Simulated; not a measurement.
**CaO (Fm-3m): Ca_i (8-fold void), q = +1**

Aim: the structure, spin and electronic states of Ca_i (8-fold void) in CaO (Fm-3m) with charge +1. The model is a cell of 54 host atoms with 1 Ca put in.

Program: an electronic-structure code. Level of theory: plane-wave PAW DFT, r2SCAN; relaxation and single points of a defect supercell at fixed charge in a uniform background. Results are calculated unless marked as measured.

**1. The starting structure**

The cell holds 55 atoms: 28 Ca and 27 O. Its edges and angles: a = 10.173 Å, b = 10.173 Å, c = 10.173 Å, α = 60.0°, β = 60.0°, γ = 60.0°. It derives from CaO (space group Fm-3m). Nearest the centre at fractional (0.083, 0.750, 0.750): Ca55 at 0.00 Å, O54 at 2.08 Å, Ca17 at 2.08 Å, Ca5 at 2.08 Å, O16 at 2.08 Å, O12 at 2.08 Å, Ca13 at 2.08 Å, Ca35 at 2.08 Å. The cell carries charge +1.

Structure file:

```xyz
55
Lattice="0.0000 7.1931 7.1931 7.1931 0.0000 7.1931 7.1931 7.1931 0.0000" Properties=species:S:1:pos:R:3 pbc="T T T"
Ca    0.0000    0.0000    0.0000
O     2.3977    2.3977    2.3977
Ca    2.3977    2.3977    0.0000
O     4.7954    4.7954    2.3977
Ca    4.7954    4.7954    0.0000
O     7.1931    7.1931    2.3977
Ca    2.3977    0.0000    2.3977
O     4.7954    2.3977    4.7954
Ca    4.7954    2.3977    2.3977
O     7.1931    4.7954    4.7954
Ca    7.1931    4.7954    2.3977
O     9.5908    7.1931    4.7954
Ca    4.7954    0.0000    4.7954
O     7.1931    2.3977    7.1931
Ca    7.1931    2.3977    4.7954
O     9.5908    4.7954    7.1931
Ca    9.5908    4.7954    4.7954
O    11.9885    7.1931    7.1931
Ca    0.0000    2.3977    2.3977
O     2.3977    4.7954    4.7954
Ca    2.3977    4.7954    2.3977
O     4.7954    7.1931    4.7954
Ca    4.7954    7.1931    2.3977
O     7.1931    9.5908    4.7954
Ca    2.3977    2.3977    4.7954
O     4.7954    4.7954    7.1931
Ca    4.7954    4.7954    4.7954
O     7.1931    7.1931    7.1931
Ca    7.1931    7.1931    4.7954
O     9.5908    9.5908    7.1931
Ca    4.7954    2.3977    7.1931
O     7.1931    4.7954    9.5908
Ca    7.1931    4.7954    7.1931
O     9.5908    7.1931    9.5908
Ca    9.5908    7.1931    7.1931
O    11.9885    9.5908    9.5908
Ca    0.0000    4.7954    4.7954
O     2.3977    7.1931    7.1931
Ca    2.3977    7.1931    4.7954
O     4.7954    9.5908    7.1931
Ca    4.7954    9.5908    4.7954
O     7.1931   11.9885    7.1931
Ca    2.3977    4.7954    7.1931
O     4.7954    7.1931    9.5908
Ca    4.7954    7.1931    7.1931
O     7.1931    9.5908    9.5908
Ca    7.1931    9.5908    7.1931
O     9.5908   11.9885    9.5908
Ca    4.7954    4.7954    9.5908
O     7.1931    7.1931   11.9885
Ca    7.1931    7.1931    9.5908
O     9.5908    9.5908   11.9885
Ca    9.5908    9.5908    9.5908
O    11.9885   11.9885   11.9885
Ca   10.7896    5.9942    5.9942
```

Known beforehand: the electronic dielectric constant, 3.85, and the static one, 16.67, computed on the host (DFPT, PBEsol, on the r2SCAN cell), and a cell off the functional's own equilibrium shifts the ionic part.

The cell's shortest repeat is 10.2 Å.

The run is spin-polarised, with the moment locked to 1 μB.

**2. Relaxing the atoms, r2SCAN**

Each atom starts 0.05 Å or so off its site in a random direction: a symmetric start keeps its symmetry, and would miss off-centre moves and Jahn–Teller distortions. Forces are taken at one point at (¼, ¼, ¼). The cell holds 1 electron fewer than the neutral one, with a uniform background that keeps it neutral on the whole. The electron count is odd, so at least one spin is unpaired; this run locks the moment at 1 μB.

Input file qp1_M1.relax/input.yaml:

```yaml
crystal:
  lattice:
    - [0.0, 2.39769239, 2.39769239]
    - [2.39769239, 0.0, 2.39769239]
    - [2.39769239, 2.39769239, 0.0]
  atoms:
    - { symbol: Ca, position: [0.0, 0.0, 0.0] }
    - { symbol: O, position: [0.5, 0.5, 0.5] }
  supercell: [3, 3, 3]
  defects: [{ interstitial: { symbol: Ca, position: [0.083333, 0.75, 0.75] } }]
total_charge: 1
basis:
  ecutwfc: 500
  xc_grid: 2
hamiltonian:
  xc: r2scan
  pseudopotentials: { kind: paw, paw: { folder: soft_1 } }
kpoints:
  mp_grid: { grid: [1, 1, 1], shift: [0.25, 0.25, 0.25] }
magnetization:
  spin_polarized: true
  initial_magnetization: 1
  spin_locking: { lock_magnetization: hard }
scf:
  occupations: { method: fixed }
  max_iter: 80
output:
  forces: true
  charged_corrections: { epsilon: 3.85, static_epsilon: 16.67 }
relax:
  f_tol: 0.02
  max_steps: 80
  random_displacement: { amplitude: 0.05, seed: 224 }
checkpoint:
  write: "../qp1_M1.relax.run"
  compress: false
  write_wavefunctions: true
  write_every: 100000
```

Started as:

```sh
$ dft run input.yaml --threads 8 --pin off --max-ram 15073MiB --backend cpu --events-out ev --progress --plain --runs-dir out
```

Numbers of over 12 decimals in the logs are rounded to 6 here.

Log:

```text
[... repeated set-up lines and file paths are left out, and long positions are rounded to six places ...]
Warning: This run holds its total moment fixed (magnetization.spin_locking.lock_magnetization: hard) and mixes its density by anderson or broyden (scf.mixing.algorithm, typed or taken by auto). [...]
Engine: dft, aarch64-unknown-linux-gnu
Pseudopotentials: kind: paw
Pseudopotential: Ca, paw, valence charge 10, recommended cutoff 500 eV (meta_gga), soft_1/Ca.paw
Pseudopotential: O, paw, valence charge 6, recommended cutoff 500 eV (meta_gga), soft_1/O.paw
Functional definition: r2SCAN
  parameter k0 = 0.174
  parameter k1 = 0.065
  parameter a1 = 4.9479
  exchange = r2scan_x(k0 = k0, k1 = k1, a1 = a1)
  correlation = r2scan_c
Crystal: 55 atoms, lattice volume = 744.345 Å³
Basis set: ecut = 500 eV, 18883 PW (Γ), exchange–correlation on 150×150×150 points (8 copies of the dense FFT grid, shifted against one another)
Bands: 276, of which v1, the nominal top of the filled ones, is band 221 counted from 1 (220 counted from 0)
Symmetry: 1 space group operations
k-points: 1
Non-local potential: Ca, projectors of the file, l = 0: 3, l = 1: 2, l = 2: 2
Non-local potential: O, projectors of the file, l = 0: 2, l = 1: 2, l = 2: 1
PAW form: soft (Blöchl's): semilocal exchange-correlation on the pseudo side does not see the compensation charge
PAW frozen core: Ca, regenerated for the run's functional (the file was generated under x = pbe(κ = 0.804, μ = 0.219515), c = pbe(β = 0.066725))
PAW frozen core: O, regenerated for the run's functional (the file was generated under x = pbe(κ = 0.804, μ = 0.219515), c = pbe(β = 0.066725))
PAW one-centre angular grid: Ca, 302 points (default); XC on 160 Gauss nodes
PAW one-centre angular grid: O, 302 points (default); XC on 160 Gauss nodes
Initial density: superposition of atomic densities (chi_scale 0.1, normalization cell, long waves kept (reshape's long-wave potential 0.26 eV rms))
Starting moments: Σ|m| = 1 μB on 55 of 55 sites
Initial wavefunctions: pseudopotential atomic-orbital guess
Functional: x = r2scan, c = r2scan; τ floored in thin density (d = 2e-4 eV/Å³)
SCF iter   1: F=—  HF=-66482.489644 eV  |F-HF|=—  |Δ(HF+E_count)|=         —  Δρ=6.52e-2 (↑6.37e-2 ↓6.52e-2)  dr2=2.66e2  dr2_τ=1.68e0  dr2_m=8.32e-2  M=1.000 μB ∫|m|=1.047 μB  β_m=1.20  ethr=3.10e-3  ⟨swp⟩=8.0  Hψ=2764  notcnv=0  defer=102
preconditioner: auto → Resta (q_TF=auto, 2.500 Å⁻¹)  ε∞=3.2  [insulator: Δε(μ)=0.024 eV  Ē_g=18.010 eV  n_scr=180 (ndim 8)  ℏωp=26.5 eV  f_vac=0.000  ε∞_Penn≈3.2]
spin=Collinear: Resta preconditioning applied to the charge; magnetization (m = ρ↑ − ρ↓) channel mixes plain (no charge-response kernel on spin).
SCF iter   2: F=—  HF=-66457.909612 eV  |F-HF|=—  |Δ(HF+E_count)|=    2.46e1  Δρ=2.21e-2 (↑2.05e-2 ↓2.21e-2)  dr2=1.45e1  dr2_τ=1.44e0  dr2_m=1.22e-1  M=1.000 μB ∫|m|=1.104 μB  β_m=1.20  ethr=3.10e-3  ⟨swp⟩=6.0  Hψ=1698  notcnv=0  defer=110  κ⁻¹=1.0e0(r=1)
SCF iter   3: F=—  HF=-66458.240757 eV  |F-HF|=—  |Δ(HF+E_count)|=   3.31e-1  Δρ=1.49e-2 (↑1.48e-2 ↓1.49e-2)  dr2=7.40e0  dr2_τ=6.79e-2  dr2_m=1.85e-3  M=1.000 μB ∫|m|=1.083 μB  β_m=1.20  ethr=3.10e-3  ⟨swp⟩=3.0  Hψ=623  notcnv=0  defer=107  κ⁻¹=8.5e-3(r=2)
SCF iter   4: F=—  HF=-66459.013417 eV  |F-HF|=—  |Δ(HF+E_count)|=   7.73e-1  Δρ=7.82e-3 (↑7.82e-3 ↓7.66e-3)  dr2=1.79e0  dr2_τ=2.20e-2  dr2_m=2.20e-3  M=1.000 μB ∫|m|=1.058 μB  β_m=1.20  ethr=1.68e-3  ⟨swp⟩=4.0  Hψ=997  notcnv=0  defer=107  κ⁻¹=2.5e-3(r=3)
SCF iter   5: F=—  HF=-66459.457032 eV  |F-HF|=—  |Δ(HF+E_count)|=   4.44e-1  Δρ=4.05e-3 (↑3.81e-3 ↓4.05e-3)  dr2=3.28e-1  dr2_τ=7.20e-3  dr2_m=1.59e-3  M=1.000 μB ∫|m|=1.060 μB  β_m=1.20  ethr=4.06e-4  ⟨swp⟩=3.0  Hψ=878  notcnv=0  defer=107  κ⁻¹=4.2e-4(r=4)
SCF iter   6: F=—  HF=-66459.514637 eV  |F-HF|=—  |Δ(HF+E_count)|=   5.76e-2  Δρ=1.84e-3 (↑1.81e-3 ↓1.84e-3)  dr2=5.97e-2  dr2_τ=1.40e-3  dr2_m=3.66e-4  M=1.000 μB ∫|m|=1.054 μB  β_m=1.20  ethr=7.45e-5  ⟨swp⟩=4.0  Hψ=774  notcnv=0  defer=107  κ⁻¹=8.1e-5(r=5)
SCF iter   7: F=—  HF=-66459.528871 eV  |F-HF|=—  |Δ(HF+E_count)|=   1.42e-2  Δρ=6.76e-4 (↑6.76e-4 ↓6.29e-4)  dr2=9.95e-3  dr2_τ=2.10e-4  dr2_m=1.48e-4  M=1.000 μB ∫|m|=1.055 μB  β_m=1.20  ethr=1.35e-5  ⟨swp⟩=4.0  Hψ=948  notcnv=0  defer=107  κ⁻¹=2.8e-5(r=6)
SCF iter   8: F=—  HF=-66459.533267 eV  |F-HF|=—  |Δ(HF+E_count)|=   4.40e-3  Δρ=3.15e-4 (↑3.10e-4 ↓3.15e-4)  dr2=2.51e-3  dr2_τ=5.10e-5  dr2_m=2.03e-5  M=1.000 μB ∫|m|=1.055 μB  β_m=1.20  ethr=2.26e-6  ⟨swp⟩=2.5  Hψ=810  notcnv=0  defer=107  κ⁻¹=2.5e-6(r=7)
SCF iter   9: F=—  HF=-66459.534120 eV  |F-HF|=—  |Δ(HF+E_count)|=   8.53e-4  Δρ=1.64e-4 (↑1.64e-4 ↓1.52e-4)  dr2=4.84e-4  dr2_τ=1.06e-5  dr2_m=2.71e-6  M=1.000 μB ∫|m|=1.055 μB  β_m=1.20  ethr=5.70e-7  ⟨swp⟩=3.5  Hψ=908  notcnv=0  defer=107  κ⁻¹=4.0e-7(r=8)
SCF iter  10: F=—  HF=-66459.534278 eV  |F-HF|=—  |Δ(HF+E_count)|=   1.58e-4  Δρ=9.89e-5 (↑9.60e-5 ↓9.89e-5)  dr2=1.99e-4  dr2_τ=3.81e-6  dr2_m=4.78e-7  M=1.000 μB ∫|m|=1.055 μB  β_m=1.20  ethr=1.10e-7  ⟨swp⟩=2.0  Hψ=874  notcnv=0  defer=107  κ⁻¹=9.3e-6(r=8)
SCF iter  11: F=—  HF=-66459.534326 eV  |F-HF|=—  |Δ(HF+E_count)|=   4.81e-5  Δρ=2.97e-5 (↑2.97e-5 ↓2.11e-5)  dr2=6.01e-6  dr2_τ=3.81e-7  dr2_m=1.76e-6  M=1.000 μB ∫|m|=1.055 μB  β_m=1.20  ethr=2.27e-9  ⟨swp⟩=3.5  Hψ=1980  notcnv=0  κ⁻¹=1.7e-6(r=8)
SCF iter  12: F=—  HF=-66459.534337 eV  |F-HF|=—  |Δ(HF+E_count)|=   1.11e-5  Δρ=3.36e-5 (↑3.36e-5 ↓1.24e-5)  dr2=7.10e-6  dr2_τ=1.99e-7  dr2_m=1.38e-6  M=1.000 μB ∫|m|=1.055 μB  β_m=1.20  ethr=1.36e-9  ⟨swp⟩=5.0  Hψ=1749  notcnv=0  κ⁻¹=2.7e-6(r=8)
SCF iter  13: F=—  HF=-66459.534340 eV  |F-HF|=—  |Δ(HF+E_count)|=   3.03e-6  Δρ=3.23e-5 (↑3.23e-5 ↓1.26e-5)  dr2=7.34e-6  dr2_τ=1.69e-7  dr2_m=1.08e-6  M=1.000 μB ∫|m|=1.055 μB  β_m=1.20  ethr=1.36e-9  ⟨swp⟩=4.0  Hψ=1375  notcnv=0  κ⁻¹=4.0e-7(r=8)
SCF iter  14: F=—  HF=-66459.534342 eV  |F-HF|=—  |Δ(HF+E_count)|=   2.11e-6  Δρ=2.86e-5 (↑2.86e-5 ↓1.23e-5)  dr2=6.02e-6  dr2_τ=1.39e-7  dr2_m=7.88e-7  M=1.000 μB ∫|m|=1.055 μB  β_m=1.20  ethr=1.36e-9  ⟨swp⟩=4.0  Hψ=1372  notcnv=0  κ⁻¹=1.2e-6(r=8)
SCF iter  15: F=—  HF=-66459.534348 eV  |F-HF|=—  |Δ(HF+E_count)|=   5.51e-6  Δρ=1.08e-5 (↑1.08e-5 ↓7.74e-6)  dr2=1.26e-6  dr2_τ=2.67e-8  dr2_m=6.77e-8  M=1.000 μB ∫|m|=1.055 μB  β_m=1.20  ethr=1.36e-9  ⟨swp⟩=5.0  Hψ=1759  notcnv=0  κ⁻¹=3.4e-6(r=8)
SCF iter  16: F=-66459.534349 eV  HF=-66459.534349 eV  |F-HF|=7.86e-9  |Δ(HF+E_count)|=   6.72e-7  Δρ=3.17e-6 (↑3.17e-6 ↓2.96e-6)  dr2=1.89e-7  dr2_τ=1.96e-9  dr2_m=4.82e-9  M=1.000 μB ∫|m|=1.055 μB  ethr=2.85e-10  ⟨swp⟩=4.0  Hψ=1440  notcnv=0
SCF 1 converged in 16 iterations: F = -66459.534349 eV  dr2 = 1.89e-7
[...]
SCF iter   3: F=—  HF=-66466.046508 eV  |F-HF|=—  |Δ(HF+E_count)|=   7.74e-4  Δρ=2.10e-4 (↑2.10e-4 ↓2.10e-4)  dr2=1.01e-3  dr2_τ=2.10e-5  dr2_m=2.65e-7  M=1.000 μB ∫|m|=1.085 μB  β_m=1.20  ethr=8.68e-7  ⟨swp⟩=2.5  Hψ=841  notcnv=0  defer=101  κ⁻¹=3.2e-2(r=2)
SCF iter   4: F=—  HF=-66466.046501 eV  |F-HF|=—  |Δ(HF+E_count)|=   6.38e-6  Δρ=7.73e-5 (↑7.67e-5 ↓7.73e-5)  dr2=1.19e-4  dr2_τ=3.24e-6  dr2_m=8.15e-8  M=1.000 μB ∫|m|=1.086 μB  β_m=1.20  ethr=2.30e-7  ⟨swp⟩=2.0  Hψ=829  notcnv=0  defer=101  κ⁻¹=1.3e-3(r=3)
SCF iter   5: F=—  HF=-66466.046531 eV  |F-HF|=—  |Δ(HF+E_count)|=   2.98e-5  Δρ=3.38e-5 (↑3.38e-5 ↓3.34e-5)  dr2=2.57e-5  dr2_τ=6.06e-7  dr2_m=4.14e-8  M=1.000 μB ∫|m|=1.086 μB  β_m=1.20  ethr=2.70e-8  ⟨swp⟩=2.5  Hψ=783  notcnv=0  defer=96  κ⁻¹=2.2e-4(r=4)
SCF iter   6: F=—  HF=-66466.048031 eV  |F-HF|=—  |Δ(HF+E_count)|=   1.50e-3  Δρ=1.08e-5 (↑1.05e-5 ↓1.08e-5)  dr2=2.30e-6  dr2_τ=7.47e-8  dr2_m=3.45e-8  M=1.000 μB ∫|m|=1.086 μB  β_m=1.20  ethr=5.82e-9  ⟨swp⟩=2.0  Hψ=794  notcnv=0  defer=96  κ⁻¹=3.8e-5(r=5)
SCF iter   7: F=—  HF=-66466.048032 eV  |F-HF|=—  |Δ(HF+E_count)|=   7.91e-7  Δρ=7.21e-6 (↑7.19e-6 ↓7.21e-6)  dr2=6.45e-7  dr2_τ=2.76e-8  dr2_m=5.58e-9  M=1.000 μB ∫|m|=1.086 μB  β_m=1.20  ethr=5.22e-10  ⟨swp⟩=2.0  Hψ=632  notcnv=0  defer=96  κ⁻¹=9.4e-6(r=6)
SCF iter   8: F=—  HF=-66466.048033 eV  |F-HF|=—  |Δ(HF+E_count)|=   3.30e-7  Δρ=3.23e-6 (↑3.23e-6 ↓3.22e-6)  dr2=1.13e-7  dr2_τ=5.05e-9  dr2_m=1.45e-9  M=1.000 μB ∫|m|=1.086 μB  β_m=1.20  ethr=1.46e-10  ⟨swp⟩=2.0  Hψ=832  notcnv=0  defer=96  κ⁻¹=2.1e-6(r=7)
SCF iter   9: F=-66466.048033 eV  HF=-66466.048033 eV  |F-HF|=5.05e-9  |Δ(HF+E_count)|=   8.02e-8  Δρ=1.03e-6 (↑1.03e-6 ↓1.03e-6)  dr2=1.83e-8  dr2_τ=4.44e-10  dr2_m=1.88e-10  M=1.000 μB ∫|m|=1.086 μB  ethr=2.27e-11  ⟨swp⟩=3.0  Hψ=1385  notcnv=0
SCF 9 converged in 9 iterations: F = -66466.048033 eV  dr2 = 1.83e-8
relax step   9: F+E_penalty+E_count = -66466.04803260 eV  Δ(F+E_penalty+E_count) = -1.373e-3 eV  max|allowed force component| = 9.086e-3 eV/Å  Δτ_max = 0.0111 Å  (9 SCF iters, accepted)
NSCF: frozen V_eff on 1 k-points
the band table was solved once a step of the walk had ended and its energy, with any forces and stress, was formed, with the checks that follow a solve (2469 applications of the Hamiltonian). They found nothing against the state; [...]
iter 1 solved again at ethr=4.14e-12 eV; its pass at ethr=3.10e-3 eV (dr2=1.83e-8 eV) is discarded
SCF iter   1: F=—  HF=-66466.048033 eV  |F-HF|=—  |Δ(HF+E_count)|=         —  Δρ=1.03e-6 (↑1.03e-6 ↓1.03e-6)  dr2=1.83e-8  dr2_τ=4.42e-10  dr2_m=1.87e-10  M=1.000 μB ∫|m|=1.086 μB  β_m=1.20  ethr=4.14e-12  ⟨swp⟩=2.0  Hψ=1957  notcnv=0
SCF iter   2: F=-66466.048033 eV  HF=-66466.048033 eV  |F-HF|=4.95e-9  |Δ(HF+E_count)|=   2.55e-9  Δρ=7.42e-7 (↑7.34e-7 ↓7.42e-7)  dr2=9.65e-9  dr2_τ=2.32e-10  dr2_m=1.33e-11  M=1.000 μB ∫|m|=1.086 μB  ethr=4.14e-12  ⟨swp⟩=2.0  Hψ=1001  notcnv=0
SCF 10 converged in 2 iterations: F = -66466.048033 eV  dr2 = 9.65e-9
NSCF: frozen V_eff on 1 k-points
the band table was solved once a step of the walk had ended and its energy, with any forces and stress, was formed, with the checks that follow a solve (1762 applications of the Hamiltonian). They found nothing against the state; [...]
SCF converged after 2 iterations
Stability not checked: this state was not tested for a lower state beside it, because the mixer in use, unlike msr1, does not test its closes by its own steps (another_mixer; see scf.mixing.algorithm and scf.lower_state_search)
Magnetization: 1.0000 μB (221.0000 up, 220.0000 down)
Absolute magnetization: 1.0892 μB (∫|ρ↑−ρ↓|, with the PAW one-centre terms)
Spin contamination: 0.0005 ħ² per cell (⟨S²⟩ above its minimum at these occupations)
Per-site moments (μB) at R_I (Å): [(0.00926677, 0.984288), (-0.000479009, 0.976447), (0.010637, 0.978206), [... 52 left out ...]
Free energy (F): -66466.048033 eV
Harris-Foulkes:  -66466.048033 eV  (|F-HF|=4.95e-9)
Internal energy: -66466.048033 eV  (E = F + TS)
E sigma→0 (E₀):  -66466.048033 eV
Fermi energy:    12.182709 (↑ 12.182709, ↓ 7.641799) eV
--- Per-component energies (eV) ---
  E_band       = -3018.565025
  E_kinetic    = 11802.480095
  E_local      = -24450.396348  (includes V_loc(G=0)·N_el)
  E_nonlocal   = 3906.477671
  E_hartree    = 8140.844412
  E_xc         = -5532.973024
  E_vxc        = -7877.000027  (∫ρ·V_xc dr)
  E_paw        = -28839.822083  (= ΣΔE_a)
  E_vpaw       = -3164.363620  (= ΣTr[D̂ρ^β])
  E_aug_tail   = 0.007243  (compensation charges beyond the density's cutoff)
  E_vtau       = 482.541546  (kinetic-family band-sum trace: ∫τ·v_τ [+ j·A + Jᵃ·Aᵃ] dr)
  E_ewald      = -31485.624954
  E_core_change = -7.041045  (= ΣΔE_core)
  E_smearing   = -0.000000  (= −TS)
  E_closure    = 0.000000  (closes the sum)
  E_deformation_potential = 19.902243  (in the stress; not in F)
  Σ components = -66466.048033   (vs F -66466.048033, Δ=0.00e0)
--- Forces (eV/Å), atoms counted from 1 ---
  atom   1  Ca     0.00216194     0.00370279     0.00126976
  atom   2  O     -0.00049739     0.00173923     0.00220734
  [... 2 atoms left out ...]
  atom   5  Ca    -0.00217091    -0.00267766    -0.00003950
  [... 6 atoms left out ...]
  atom  12  O     -0.00076355     0.00066801    -0.00820104
  atom  13  Ca    -0.00254294     0.00298826    -0.00357673
  [... 2 atoms left out ...]
  atom  16  O     -0.00009424    -0.00253068     0.00139622
  atom  17  Ca     0.00703140     0.00084377    -0.00029119
  atom  18  O      0.00482434    -0.00116354     0.00630983
  [... 16 atoms left out ...]
  atom  35  Ca     0.00378906     0.00293972     0.00044194
  [... 12 atoms left out ...]
  atom  48  O     -0.00354829     0.00023650    -0.00290254
  [... 5 atoms left out ...]
  atom  54  O     -0.00152338     0.00098334    -0.00007794
  atom  55  Ca    -0.00062431     0.00271656    -0.00035822
  max |Σ_I F_I| component: 2.59e-2 eV/Å
--- Charged-cell corrections in eV (Makov–Payne, q = +1.000 e, ε = 16.670) ---
  F (periodic)     = -66466.048033  (uncorrected; the corrections below are reported, never added to it)
  E_corr1          = +0.137647  (monopole, q²α_M/2εL)
  F Makov-Payne    = -66465.910385  (F + E_corr1; no measured alignment; for a localised charge, not one spread in a band: unchecked)
  no potential alignment in this run, which stands beside a crystal: run the host's input off dft write-host-input, and read the two finished runs by dft place-levels (neither reads a slab, a wire or a sheet, whose cell leaves a vacuum)
--- Band table (eV) ---
  k-point 0 ↑: bands = ["-32.0368", "-31.6451", "-31.6360", "-31.6280", [... 268 left out ...] "16.0051", "16.0124", "16.0806", "16.0875"]
  k-point 0 ↓: bands = ["-31.9735", "-31.6026", "-31.5935", "-31.5858", [... 268 left out ...] "16.0407", "16.0504", "16.1038", "16.1264"]
--- Relaxed structure (9 steps of the walk, 7 accepted, 0 SCFs on fresh bases) ---
  F+E_penalty+E_count = -66466.04803260 eV   max|allowed force component| = 9.086e-3 eV/Å
  atoms:
    - { symbol: Ca, position: [-0.000284, 0.000125, 0.000535] }
    - { symbol: O, position: [0.166213, 0.166994, 0.167434] }
    [... 2 atoms left out ...]
    - { symbol: Ca, position: [-0.015333, 0.047292, 0.649375] }
    [... 6 atoms left out ...]
    - { symbol: O, position: [0.165819, 0.493560, 0.841445] }
    - { symbol: Ca, position: [-0.015228, 0.648992, 0.047610] }
    [... 2 atoms left out ...]
    - { symbol: O, position: [0.165743, 0.841151, 0.493845] }
    - { symbol: Ca, position: [-0.019370, 0.651988, 0.652433] }
    - { symbol: O, position: [0.174486, 0.831749, 0.832378] }
    [... 16 atoms left out ...]
    - { symbol: Ca, position: [0.381359, 0.652016, 0.652528] }
    [... 12 atoms left out ...]
    - { symbol: O, position: [0.831058, 0.496906, 0.834032] }
    [... 5 atoms left out ...]
    - { symbol: O, position: [0.827572, 0.832126, 0.832540] }
    - { symbol: Ca, position: [0.083633, 0.749060, 0.749314] }
```

The job ended after 6.6 min (8 threads of Arm Neoverse N1, shared host; peak memory 3.3 GiB; 46 min of CPU time).

Relaxation path:

| step | energy less that of the first step (eV) | largest force component (eV/Å) |
| --- | --- | --- |
| 1 | 0.0000 | 6.9708 |
| 2 | -4.3860 | 2.6426 |
| 3 | -6.1885 | 0.8130 |
| 4 | -6.4792 | 0.2950 |
| 5 | -6.4661 | 0.3529 |
| 6 | -6.5057 | 0.1196 |
| 7 | -6.5123 | 0.0522 |
| 8 | -6.5019 | 0.1853 |
| 9 | -6.5137 | 0.0091 |

Relaxation steps 5, 8 were tried and not accepted.

The atoms that moved most (Å, from the sites as typed, ahead of the random displacement, the mean shift of all atoms taken out):

| atom | dx | dy | dz | length |
| --- | --- | --- | --- | --- |
| Ca35 | -0.209 | 0.243 | 0.243 | 0.402 |
| Ca17 | -0.210 | -0.242 | -0.242 | 0.402 |
| Ca5 | 0.214 | -0.235 | 0.233 | 0.394 |
| Ca13 | 0.213 | 0.233 | -0.234 | 0.393 |
| O16 | 0.010 | -0.051 | 0.052 | 0.074 |
| O12 | 0.010 | 0.052 | -0.050 | 0.072 |
| O18 | -0.020 | 0.049 | 0.048 | 0.071 |
| O54 | -0.016 | -0.047 | -0.047 | 0.069 |

The largest force component ends at 0.0091 eV/Å, within the tolerance of 0.02 eV/Å. The energy fell by 6.51 eV, counted from the randomly displaced start.

Neighbours of Ca55 at the end:

| atom | distance (Å) |
| --- | --- |
| O16 | 2.123 |
| O12 | 2.123 |
| O54 | 2.127 |
| O18 | 2.132 |
| Ca17 | 2.467 |
| Ca35 | 2.473 |
| Ca5 | 2.477 |
| Ca13 | 2.478 |

[end of part 1 of 2]

[Logs are printed without paths, hosts, clocks, repeated set-up lines and the standing remarks that a program may print on its own settings, such as how far it seeks lower states.]

[Hosts, paths, dates, database ids (printed as entryN), source tags and the programs' standing remarks are cut or masked in the printed files.]

[A defect's name tells the site on which it was built; relaxed atoms can leave that site.]

[For some hosts the program warned that the k-mesh of the response run may be too coarse for force constants and the static dielectric constant; such warnings are not shown here.]
